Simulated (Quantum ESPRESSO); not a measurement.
Consider DyAlO3 (Pm-3m).

```cif
data_structure
_symmetry_space_group_name_H-M 'P 1'
_symmetry_Int_Tables_number 1
_cell_length_a 3.7112
_cell_length_b 3.7112
_cell_length_c 3.7112
_cell_angle_alpha 90.000
_cell_angle_beta 90.000
_cell_angle_gamma 90.000
_cell_volume 51.12
loop_
_atom_site_label
_atom_site_type_symbol
_atom_site_fract_x
_atom_site_fract_y
_atom_site_fract_z
_atom_site_occupancy
Dy1 Dy 0.00000 0.00000 0.00000 1
Al2 Al 0.50000 0.50000 0.50000 1
O3 O 0.00000 0.50000 0.50000 1
O4 O 0.50000 0.00000 0.50000 1
O5 O 0.50000 0.50000 0.00000 1
```

Absorber: atom 2, with 6 O at 1.86 Å (octahedral, site symmetry m-3m). Method: Quantum ESPRESSO XSpectra, LDA, full core hole (charged cell), 10-atom cell with 5.2 Å between holes, 6×6×6 k points, dipole transitions, Lorentzian half width 0.3 eV up to 4 eV, rising linearly to 2.5 eV at 25 eV (counted from xe0, 1.7 eV below the zero used here), without spin-orbit coupling.

Where do the maxima of the Al K edge fall?

Main maxima up to 24 eV above the zero (height): 8.1 eV (3.41). A K edge sees empty p states on the absorber. The total-energy difference plus the lowest empty eigenvalue puts the zero at 1565.31 eV. One term is added: -13.88 eV, since the hole is spin-paired here and a spin-polarised one costs that much less in the free atom (computed apart). The photon energy is then 1551.43 eV. The tabulated edge of the element is 1559 eV. The functional and the charged cell's background leave an error in such absolute values: in the free atom LDA prices this hole 7.2 eV below PBE (computed apart), and PBE is itself good to a few eV.

The Al K spectrum (energy from the lowest empty level; intensity scaled to a mean of 1 over the first 20 eV; the points at xe0, where the cut of filled states can leave a spike, are interpolated):

| E (eV) | intensity |
| --- | --- |
| -2.0 | 0.02 |
| -1.4 | 0.02 |
| -0.8 | 0.03 |
| -0.2 | 0.03 |
| 0.4 | 0.04 |
| 1.0 | 0.04 |
| 1.6 | 0.06 |
| 2.2 | 0.12 |
| 2.8 | 0.17 |
| 3.4 | 0.21 |
| 4.0 | 0.29 |
| 4.6 | 0.41 |
| 5.2 | 0.71 |
| 5.8 | 1.26 |
| 6.4 | 1.82 |
| 7.0 | 2.39 |
| 7.6 | 3.13 |
| 8.2 | 3.38 |
| 8.8 | 2.65 |
| 9.4 | 1.81 |
| 10.0 | 1.37 |
| 10.6 | 1.17 |
| 11.2 | 1.08 |
| 11.8 | 1.05 |
| 12.4 | 1.02 |
| 13.0 | 0.94 |
| 13.6 | 0.84 |
| 14.2 | 0.78 |
| 14.8 | 0.76 |
| 15.4 | 0.76 |
| 16.0 | 0.77 |
| 16.6 | 0.77 |
| 17.2 | 0.76 |
| 17.8 | 0.73 |
| 18.4 | 0.69 |
| 19.0 | 0.65 |
| 19.6 | 0.62 |
| 20.2 | 0.59 |
| 20.8 | 0.59 |
| 21.4 | 0.59 |
| 22.0 | 0.60 |
| 22.6 | 0.62 |
| 23.2 | 0.62 |
| 23.8 | 0.62 |
| 24.4 | 0.62 |
| 25.0 | 0.61 |
| 25.6 | 0.61 |
| 26.2 | 0.60 |
| 26.8 | 0.61 |
| 27.4 | 0.61 |
| 28.0 | 0.61 |
| 28.6 | 0.61 |
| 29.2 | 0.60 |
| 29.8 | 0.60 |
| 30.4 | 0.59 |
| 31.0 | 0.58 |
| 31.6 | 0.58 |

The run has no spin polarisation, although Dy can carry a moment. Lanthanide 4f electrons are frozen in the core. The holes are only 5.2 Å apart, so the shape is probably not converged with cell size; no larger cell was run here. The structure is a computed Materials Project entry and may be a hypothetical form.

Wall times of the underlying runs (LDA, DyAlO3, cutoff 47 Ry), on shared hosts:

| program | run | atoms | k-mesh | core hole | hardware | wall time |
| --- | --- | --- | --- | --- | --- | --- |
| Quantum ESPRESSO's pw.x | SCF | 5 | 7×7×7 | – | 4 MPI ranks of Intel Xeon 6975P-C (Granite Rapids) | 5.3 s |
| Quantum ESPRESSO's pw.x | SCF | 10 | 5×5×5 | FCH | 4 MPI ranks of Intel Xeon 6975P-C (Granite Rapids) | 17 s |
| Quantum ESPRESSO's xspectra.x | a stored spectrum broadened anew | 10 | 6×6×6 | FCH | 1 thread of Intel Xeon 6975P-C (Granite Rapids) | 2.6 s |

Each time is that of one step. Some steps read the files of earlier runs, which need not all be listed here.

[Banner, clock and machine lines of the logs are left out without a mark of their own.]

[Logs are printed without paths, hosts, clocks, repeated set-up lines and the standing remarks that a program may print on its own settings, such as how far it seeks lower states.]

[Hosts, paths, dates, database ids (printed as entryN), source tags and the programs' standing remarks are cut or masked in the printed files.]

[Lists of maxima count a maximum above −3 eV only where it reaches 4 % of the highest in the window and stands out from its surroundings by 2 % of it (1.5 % where it reaches 55 %); shoulders and weaker maxima are passed over, and of the rest the first, up to two pre-edge ones and the few strongest are named.]

[This study's Quantum ESPRESSO runs used version 7.5.]
